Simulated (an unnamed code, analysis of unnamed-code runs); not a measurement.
## V_B (−1) in a 96-atom cell of BN (P6_3/mmc)

One charge state (−1) of a vacancy in BN (P6_3/mmc), run in a cell of 96 host atoms with 1 B taken out.

Program: the unnamed code. Level of theory: plane-wave PAW DFT, PBEsol; relaxation and single points of a defect supercell at fixed charge in a uniform background. Results are calculated unless marked as measured.

**1. Starting point**

The cell holds 95 atoms: 47 B and 48 N. Cell: a = 8.674 Å, b = 8.674 Å, c = 13.322 Å, α = 90.0°, β = 90.0°, γ = 120.0°. It derives from BN (space group P6_3/mmc). Nearest the centre at fractional (0.500, 0.667, 0.375): N82 at 1.45 Å, N81 at 1.45 Å, N36 at 1.45 Å, B76 at 2.50 Å, B30 at 2.50 Å, B6 at 2.50 Å, B29 at 2.50 Å, B77 at 2.50 Å. The cell carries charge −1.

Known beforehand: the electronic dielectric constant, (4.79, 4.79, 2.73), and the static one, (6.56, 6.56, 3.17), from a response run on this crystal (DFPT, PBEsol) at that run's own cell.

The cell's shortest repeat is 8.7 Å.

Spin is on, and the cell's moment is fixed at 2 μB.

**2. Geometry, PBEsol**

Random displacements of about 0.05 Å break the site symmetry at the start, so that the relaxation can reach a distorted minimum if there is one. Forces are taken at the zone centre alone. The cell holds 1 electron more than the neutral one, with a uniform background that keeps it neutral on the whole. The moment is locked at 2 μB to get this spin state; other moments, where tried, are runs of their own.

Input file qm1_M2.relax_smeared/input.yaml:

```yaml
crystal:
  lattice:
    - [3.756, 2.168528, 0.0]
    - [-3.756, 2.168528, 0.0]
    - [0.0, 0.0, 6.661]
  atoms:
    - { symbol: B, position: [0.0, 0.66666667, 0.25] }
    - { symbol: B, position: [0.33333333, 0.33333333, 0.25] }
    - { symbol: B, position: [0.66666667, 0.0, 0.25] }
    - { symbol: B, position: [0.0, 0.33333333, 0.75] }
    - { symbol: B, position: [0.33333333, 0.0, 0.75] }
    - { symbol: B, position: [0.66666667, 0.66666667, 0.75] }
    - { symbol: "N", position: [0.0, 0.33333333, 0.25] }
    - { symbol: "N", position: [0.33333333, 0.0, 0.25] }
    - { symbol: "N", position: [0.66666667, 0.66666667, 0.25] }
    - { symbol: "N", position: [0.0, 0.66666667, 0.75] }
    - { symbol: "N", position: [0.33333333, 0.33333333, 0.75] }
    - { symbol: "N", position: [0.66666667, 0.0, 0.75] }
  supercell: [2, 2, 2]
  defects: [{ vacancy: 75 }]
total_charge: -1
basis:
  ecutwfc: 420
  xc_grid: 2
hamiltonian:
  xc: pbesol
kpoints:
  mp_grid: { grid: [1, 1, 1] }
magnetization:
  spin_polarized: true
  initial_magnetization: 2
  spin_locking: { lock_magnetization: hard }
scf:
  occupations: { method: fermi_dirac, width: 0.01 }
  max_iter: 80
output:
  forces: true
  charged_corrections: { epsilon: [4.79, 4.79, 2.73], static_epsilon: [6.56, 6.56, 3.17] }
relax:
  f_tol: 0.01
  max_steps: 80
  random_displacement: { amplitude: 0.05, seed: 7 }
checkpoint:
  write: "../qm1_M2.relax_smeared.run"
  compress: false
  write_wavefunctions: true
  write_every: 100000
```

The run is started by

```
$ dft run input.yaml --threads 1 --pin off --max-ram 7536MiB --backend cpu --events-out ev --progress --plain --runs-dir out
```

Numbers of over 12 decimals in the logs are rounded to 6 here.

Log:

```text
[... repeated set-up lines and file paths are left out, and long positions are rounded to six places ...]
Engine: dft, x86_64-unknown-linux-gnu
Pseudopotentials: kind: paw
Pseudopotential: B, paw, valence charge 3, recommended cutoff 420 eV (normal), B.paw
Pseudopotential: N, paw, valence charge 5, recommended cutoff 420 eV (normal), N.paw
Functional definition: PBEsol
  exchange = pbesol_x
  correlation = pbesol_c
Crystal: 95 atoms, lattice volume = 868.061 Å³
Basis set: ecut = 420 eV, 17007 PW (Γ), exchange–correlation on 120×120×180 points (8 copies of the dense FFT grid, shifted against one another)
Bands: 287, of which v1, the nominal top of the filled ones, is band 191 counted from 1 (190 counted from 0)
Symmetry: 1 space group operations
k-points: 1
Non-local potential: B, projectors of the file, l = 0: 2, l = 1: 2, l = 2: 1
Non-local potential: N, projectors of the file, l = 0: 2, l = 1: 2, l = 2: 1
PAW form: soft (Blöchl's): semilocal exchange-correlation on the pseudo side does not see the compensation charge
PAW frozen core: B, regenerated for the run's functional, and the local potential with it (the file was generated under x = pbe(κ = 0.804, μ = 0.219515), c = pbe(β = 0.066725))
PAW frozen core: N, regenerated for the run's functional, and the local potential with it (the file was generated under x = pbe(κ = 0.804, μ = 0.219515), c = pbe(β = 0.066725))
PAW one-centre angular grid: B, 110 points (default); XC on 64 Gauss nodes
PAW one-centre angular grid: N, 110 points (default); XC on 64 Gauss nodes
Starting moments: Σ|m| = 2 μB on 95 of 95 sites
Initial wavefunctions: pseudopotential atomic-orbital guess
Functional: x = pbesol(κ = 0.804, μ = 0.123457), c = pbesol(β = 0.046)
SCF iter   1: F=—  HF=-25503.767024 eV  |F-HF|=—  |Δ(HF+E_count)|=         —  Δρ=7.10e-2 (↑7.03e-2 ↓7.10e-2)  dr2=1.64e2  dr2_m=1.24e0  M=2.000 μB ∫|m|=2.039 μB  β_m=0.30  ethr=3.10e-3  ⟨swp⟩=6.0  Hψ=2600  notcnv=0  defer=86
preconditioner: auto → Resta (q_TF=auto, 2.379 Å⁻¹)  ε∞=3.2  [insulator: Δε(μ)=0.408 eV  Ē_g=16.562 eV  σ=0.010 eV  W_gap=1.00  n_scr=196 (ndim 8)  ℏωp=24.6 eV  f_vac=0.000  D(μ)=0.00/eV (n_scr^D=0)  ε∞_Penn≈3.2]
spin=Collinear: Resta preconditioning applied to the charge; magnetization (m = ρ↑ − ρ↓) channel mixes plain (no charge-response kernel on spin).
SCF iter   2: F=—  HF=-25465.693211 eV  |F-HF|=—  |Δ(HF+E_count)|=    3.81e1  Δρ=4.18e-2 (↑4.14e-2 ↓4.18e-2)  dr2=5.55e1  dr2_m=6.15e-1  M=2.000 μB ∫|m|=2.040 μB  β_m=0.48  ethr=3.10e-3  ⟨swp⟩=2.0  Hψ=1054  notcnv=0  defer=180
SCF iter   3: F=—  HF=-25446.549113 eV  |F-HF|=—  |Δ(HF+E_count)|=    1.91e1  Δρ=1.27e-2 (↑1.25e-2 ↓1.27e-2)  dr2=4.43e0  dr2_m=6.45e-2  M=2.000 μB ∫|m|=2.102 μB  β_m=0.63  ethr=3.10e-3  ⟨swp⟩=2.0  Hψ=788  notcnv=0  defer=180
SCF iter   4: F=—  HF=-25445.131079 eV  |F-HF|=—  |Δ(HF+E_count)|=    1.42e0  Δρ=2.12e-3 (↑2.00e-3 ↓2.12e-3)  dr2=1.45e-1  dr2_m=1.65e-3  M=2.000 μB ∫|m|=2.168 μB  β_m=0.79  ethr=1.16e-3  ⟨swp⟩=3.0  Hψ=1056  notcnv=0  defer=180
SCF iter   5: F=—  HF=-25445.200569 eV  |F-HF|=—  |Δ(HF+E_count)|=   6.95e-2  Δρ=1.85e-3 (↑1.23e-3 ↓1.85e-3)  dr2=9.10e-2  dr2_m=1.72e-3  M=2.000 μB ∫|m|=2.186 μB  β_m=0.69  ethr=3.79e-5  ⟨swp⟩=2.5  Hψ=730  notcnv=0  defer=180
SCF iter   6: F=—  HF=-25445.197628 eV  |F-HF|=—  |Δ(HF+E_count)|=   2.94e-3  Δρ=4.15e-4 (↑3.59e-4 ↓4.15e-4)  dr2=3.80e-3  dr2_m=6.27e-5  M=2.000 μB ∫|m|=2.192 μB  β_m=0.71  ethr=2.38e-5  ⟨swp⟩=2.5  Hψ=708  notcnv=0  defer=180
SCF iter   7: F=—  HF=-25445.199508 eV  |F-HF|=—  |Δ(HF+E_count)|=   1.88e-3  Δρ=1.24e-4 (↑1.20e-4 ↓1.24e-4)  dr2=4.04e-4  dr2_m=3.23e-6  M=2.000 μB ∫|m|=2.193 μB  β_m=0.73  ethr=9.94e-7  ⟨swp⟩=2.0  Hψ=850  notcnv=0  defer=180
SCF iter   8: F=—  HF=-25445.200831 eV  |F-HF|=—  |Δ(HF+E_count)|=   1.32e-3  Δρ=4.94e-5 (↑4.73e-5 ↓4.94e-5)  dr2=7.29e-5  dr2_m=4.01e-7  M=2.000 μB ∫|m|=2.193 μB  β_m=0.73  ethr=1.06e-7  ⟨swp⟩=2.0  Hψ=837  notcnv=0  defer=180
SCF iter   9: F=—  HF=-25445.200889 eV  |F-HF|=—  |Δ(HF+E_count)|=   5.77e-5  Δρ=1.54e-5 (↑1.33e-5 ↓1.54e-5)  dr2=6.44e-6  dr2_m=6.00e-8  M=2.000 μB ∫|m|=2.193 μB  β_m=0.67  ethr=1.91e-8  ⟨swp⟩=2.0  Hψ=720  notcnv=0  defer=180
SCF iter  10: F=-25445.200893 eV  HF=-25445.200893 eV  |F-HF|=2.67e-7  |Δ(HF+E_count)|=   3.91e-6  Δρ=4.96e-6 (↑4.17e-6 ↓4.96e-6)  dr2=5.56e-7  dr2_m=1.25e-8  M=2.000 μB ∫|m|=2.193 μB  ethr=6.54e-10  ⟨swp⟩=4.0  Hψ=1390  notcnv=0
SCF 1 converged in 10 iterations: F = -25445.200893 eV  dr2 = 5.56e-7
  greatest PAW one-centre occupation: 0.825 electrons in one spin orbital (limit 2), on the N atom at site 81 (counted from 0), in its partial waves of l = 0
relax step   1: F+E_penalty+E_count = -25445.20089328 eV  Δ(F+E_penalty+E_count) = +0.000e0 eV  max|allowed force component| = 4.756e0 eV/Å  Δτ_max = 0.0000 Å  (10 SCF iters, dr2 threshold 2.50e-6 eV, accepted)
[... the SCF cycles and remarks between the steps are left out from here to the last step ...]
relax step   2: F+E_penalty+E_count = -25448.97826126 eV  Δ(F+E_penalty+E_count) = -3.777e0 eV  max|allowed force component| = 2.385e0 eV/Å  Δτ_max = 0.1497 Å  (7 SCF iters, dr2 threshold 1.00e-4 eV, accepted)
relax step   3: F+E_penalty+E_count = -25450.11601173 eV  Δ(F+E_penalty+E_count) = -1.138e0 eV  max|allowed force component| = 6.064e-1 eV/Å  Δτ_max = 0.2000 Å  (8 SCF iters, dr2 threshold 1.00e-4 eV, accepted)
relax step   4: F+E_penalty+E_count = -25450.18993594 eV  Δ(F+E_penalty+E_count) = -7.392e-2 eV  max|allowed force component| = 1.125e-1 eV/Å  Δτ_max = 0.1689 Å  (8 SCF iters, dr2 threshold 2.38e-5 eV, accepted)
relax step   5: F+E_penalty+E_count = -25450.24084334 eV  Δ(F+E_penalty+E_count) = -5.091e-2 eV  max|allowed force component| = 1.142e-1 eV/Å  Δτ_max = 0.1183 Å  (9 SCF iters, dr2 threshold 7.91e-7 eV, accepted)
relax step   6: F+E_penalty+E_count = -25450.24749170 eV  Δ(F+E_penalty+E_count) = -6.648e-3 eV  max|allowed force component| = 3.031e-2 eV/Å  Δτ_max = 0.0287 Å  (8 SCF iters, dr2 threshold 8.15e-7 eV, accepted)
relax step   7: F+E_penalty+E_count = -25450.24788227 eV  Δ(F+E_penalty+E_count) = -3.906e-4 eV  max|allowed force component| = 1.169e-2 eV/Å  Δτ_max = 0.0084 Å  (8 SCF iters, accepted)
SCF iter   1: F=—  HF=-25450.247415 eV  |F-HF|=—  |Δ(HF+E_count)|=         —  Δρ=2.15e-4 (↑2.10e-4 ↓2.15e-4)  dr2=1.52e-3  dr2_m=5.98e-6  M=2.000 μB ∫|m|=2.210 μB  β_m=0.30  ethr=4.29e-6  ⟨swp⟩=4.0  Hψ=1320  notcnv=0  defer=180
SCF iter   2: F=—  HF=-25450.247133 eV  |F-HF|=—  |Δ(HF+E_count)|=   2.81e-4  Δρ=1.46e-4 (↑1.43e-4 ↓1.46e-4)  dr2=6.02e-4  dr2_m=3.17e-6  M=2.000 μB ∫|m|=2.210 μB  β_m=0.57  ethr=3.97e-7  ⟨swp⟩=1.0  Hψ=662  notcnv=0  defer=180
SCF iter   3: F=—  HF=-25450.246982 eV  |F-HF|=—  |Δ(HF+E_count)|=   1.51e-4  Δρ=1.98e-5 (↑1.84e-5 ↓1.98e-5)  dr2=2.16e-5  dr2_m=1.66e-7  M=2.000 μB ∫|m|=2.210 μB  β_m=0.79  ethr=1.58e-7  ⟨swp⟩=2.0  Hψ=664  notcnv=0  defer=180
SCF iter   4: F=—  HF=-25450.247938 eV  |F-HF|=—  |Δ(HF+E_count)|=   9.56e-4  Δρ=2.15e-5 (↑1.34e-5 ↓2.15e-5)  dr2=1.22e-5  dr2_m=2.82e-7  M=2.000 μB ∫|m|=2.210 μB  β_m=0.62  ethr=5.64e-9  ⟨swp⟩=2.0  Hψ=706  notcnv=0  defer=180
SCF iter   5: F=—  HF=-25450.247936 eV  |F-HF|=—  |Δ(HF+E_count)|=   2.38e-6  Δρ=3.15e-6 (↑3.09e-6 ↓3.15e-6)  dr2=4.88e-7  dr2_m=1.18e-9  M=2.000 μB ∫|m|=2.210 μB  β_m=0.81  ethr=3.21e-9  ⟨swp⟩=2.0  Hψ=725  notcnv=0  defer=180
SCF iter   6: F=-25450.247936 eV  HF=-25450.247936 eV  |F-HF|=5.78e-9  |Δ(HF+E_count)|=   5.79e-8  Δρ=1.31e-6 (↑1.27e-6 ↓1.31e-6)  dr2=6.27e-8  dr2_m=2.72e-10  M=2.000 μB ∫|m|=2.210 μB  ethr=2.62e-11  ⟨swp⟩=3.5  Hψ=1347  notcnv=0
SCF 8 converged in 6 iterations: F = -25450.247936 eV  dr2 = 6.27e-8
relax step   8: F+E_penalty+E_count = -25450.24793585 eV  Δ(F+E_penalty+E_count) = -5.358e-5 eV  max|allowed force component| = 5.887e-3 eV/Å  Δτ_max = 0.0031 Å  (6 SCF iters, accepted)
NSCF: frozen V_eff on 1 k-points
the search or the solves at the SCF's close may have found levels that the self-consistency loop had missed (the run counts none). By its estimate they hold under 1e-12 electrons; where the run keeps them, the occupations were computed again with them
the band table was solved once a step of the walk had ended and its energy, with any forces and stress, was formed, with the checks that follow a solve (2755 applications of the Hamiltonian). They found nothing against the state; [...]
SCF converged after 6 iterations
Stability checked in part: among states of this total moment the steps that led to this state did not find it unstable. No probe was made; neither looks for a lower state of another moment (fixed_total_moment; see scf.lower_state_search)
Magnetization: 2.0000 μB (192.0000 up, 190.0000 down)
Absolute magnetization: 2.2123 μB (∫|ρ↑−ρ↓|, with the PAW one-centre terms)
Spin contamination: 0.0084 ħ² per cell (⟨S²⟩ above its minimum at these occupations)
Per-site moments (μB) at R_I (Å): [(-4.937271227504235e-5, 0.595822), (-4.9501308426980515e-5, 0.595825), (-4.9319101858766755e-5, 0.595807), [... 92 left out ...]
Free energy (F): -25450.247936 eV
Harris-Foulkes:  -25450.247936 eV  (|F-HF|=5.78e-9)
Internal energy: -25450.247936 eV  (E = F + TS)
E sigma→0 (E₀):  -25450.247936 eV
Fermi energy:    6.203169 (↑ 6.997040, ↓ 6.195719) eV
--- Per-component energies (eV) ---
  E_band       = -963.716296
  E_kinetic    = 8738.378691
  E_local      = -16698.791395  (includes V_loc(G=0)·N_el)
  E_nonlocal   = 2778.363059
  E_hartree    = 5373.699026
  E_xc         = -4354.063021
  E_vxc        = -5427.838570  (∫ρ·V_xc dr)
  E_paw        = -9474.126219  (= ΣΔE_a)
  E_vpaw       = -1101.229239  (= ΣTr[D̂ρ^β])
  E_aug_tail   = 0.004747  (compensation charges beyond the density's cutoff)
  E_ewald      = -11815.752982
  E_core_change = 2.040157  (= ΣΔE_core)
  E_smearing   = -0.000000  (= −TS)
  E_closure    = -0.000000  (closes the sum)
  E_deformation_potential = -13.415567  (in the stress; not in F)
  Σ components = -25450.247936   (vs F -25450.247936, Δ=0.00e0)
--- Forces (eV/Å), atoms counted from 1 ---
  atom   1  B     -0.00040481    -0.00041498     0.00070445
  atom   2  B      0.00017111     0.00039814     0.00095092
  [... 3 atoms left out ...]
  atom   6  B     -0.00339315    -0.00286761     0.00054333
  [... 22 atoms left out ...]
  atom  29  B      0.00436825    -0.00418586     0.00050198
  atom  30  B      0.00205239    -0.00398682    -0.00050376
  [... 4 atoms left out ...]
  atom  35  N     -0.00150612     0.00122857     0.00126262
  atom  36  N     -0.00011492     0.00588692    -0.00368670
  [... 16 atoms left out ...]
  atom  53  B      0.00342637    -0.00019285    -0.00015930
  [... 22 atoms left out ...]
  atom  76  B     -0.00266844    -0.00400391    -0.00045670
  atom  77  B     -0.00312305    -0.00143847    -0.00042641
  [... 3 atoms left out ...]
  atom  81  N     -0.00467764     0.00253402     0.00193341
  atom  82  N      0.00475197     0.00183343     0.00296689
  [... 13 atoms left out ...]
  max |Σ_I F_I| component: 3.83e-5 eV/Å
--- Charged-cell corrections in eV (Makov–Payne, q = -1.000 e, ε = [6.560, 6.560, 3.170]) ---
  F (periodic)     = -25450.247936  (uncorrected; the corrections below are reported, never added to it)
  E_corr1          = +0.280647  (monopole, q²α_M/2ε̄L, of the cell on which ε is isotropic)
  F Makov-Payne    = -25449.967288  (F + E_corr1; no measured alignment; for a localised charge, not one spread in a band: unchecked)
  no potential alignment in this run, which stands beside a crystal: run the host's input off dft write-host-input, and read the two finished runs by dft place-levels (neither reads a slab, a wire or a sheet, whose cell leaves a vacuum)
--- Band table (eV) ---
  k-point 0 ↑: bands = ["-13.5788", "-13.1973", "-13.1869", "-12.3599", [... 279 left out ...] "16.3277", "16.3306", "16.4300", "16.4302"]
  k-point 0 ↓: bands = ["-13.5788", "-13.1975", "-13.1858", "-12.2827", [... 279 left out ...] "16.3280", "16.3313", "16.4397", "16.4398"]
--- Relaxed structure (8 steps of the walk, 8 accepted, 0 SCFs on fresh bases) ---
  F+E_penalty+E_count = -25450.24793585 eV   max|allowed force component| = 5.887e-3 eV/Å
  atoms:
    - { symbol: B, position: [0.000189, 0.332979, 0.130062] }
    - { symbol: B, position: [0.166841, 0.166330, 0.130060] }
    [... 3 atoms left out ...]
    - { symbol: B, position: [0.335263, 0.335687, 0.375265] }
    [... 22 atoms left out ...]
    - { symbol: B, position: [0.169558, 0.501401, 0.375240] }
    - { symbol: B, position: [0.334309, 0.830818, 0.374836] }
    [... 4 atoms left out ...]
    - { symbol: N, position: [0.165262, 0.666106, 0.374948] }
    - { symbol: N, position: [0.326256, 0.492388, 0.375802] }
    [... 16 atoms left out ...]
    - { symbol: B, position: [0.665634, -0.003521, 0.374905] }
    [... 22 atoms left out ...]
    - { symbol: B, position: [0.664684, 0.500439, 0.374783] }
    - { symbol: B, position: [0.830351, 0.831773, 0.374822] }
    [... 3 atoms left out ...]
    - { symbol: N, position: [0.499971, 0.839700, 0.374579] }
    - { symbol: N, position: [0.673576, 0.666106, 0.374370] }
    [... 13 atoms left out ...]
```

Elapsed: 1.8 min, on 1 thread of AMD EPYC 9R45, shared host; peak memory 1.7 GiB.

The steps of the relaxation:

```tsv
step	energy less that of the first step (eV)	largest force component (eV/Å)
1	0.0000	4.7560
2	-3.7774	2.3854
3	-4.9151	0.6064
4	-4.9890	0.1125
5	-5.0399	0.1142
6	-5.0466	0.0303
7	-5.0470	0.0117
8	-5.0470	0.0059
```

The atoms that moved most (Å, from the sites as typed, ahead of the random displacement, the mean shift of all atoms taken out):

```tsv
atom	dx	dy	dz	length
B74	-0.002	-0.001	0.084	0.084
B73	0.003	-0.001	0.084	0.084
B27	0.000	0.003	0.083	0.083
B39	0.000	0.003	-0.083	0.083
B84	0.002	-0.002	-0.082	0.082
B85	-0.003	-0.002	-0.082	0.082
B63	0.000	-0.001	-0.072	0.072
B49	0.000	0.001	0.071	0.071
```

The largest force component ends at 0.0059 eV/Å, within the tolerance of 0.01 eV/Å. The energy fell by 5.05 eV, counted from the randomly displaced start.

Neighbours of the ideal centre at the end:

```tsv
atom	distance (Å)
N81	1.501
N82	1.508
N36	1.509
B53	2.478
B30	2.478
B77	2.482
B29	2.482
B76	2.486
B6	2.486
```

(Continued in part 2 of 2.)

[Logs are printed without paths, hosts, clocks, repeated set-up lines and the standing remarks that a program may print on its own settings, such as how far it seeks lower states.]

[Hosts, paths, dates, database ids (printed as entryN), source tags and the programs' standing remarks are cut or masked in the printed files.]

[A defect's name tells the site on which it was built; relaxed atoms can leave that site.]

[For some hosts the program warned that the k-mesh of the response run may be too coarse for force constants and the static dielectric constant; such warnings are not shown here.]
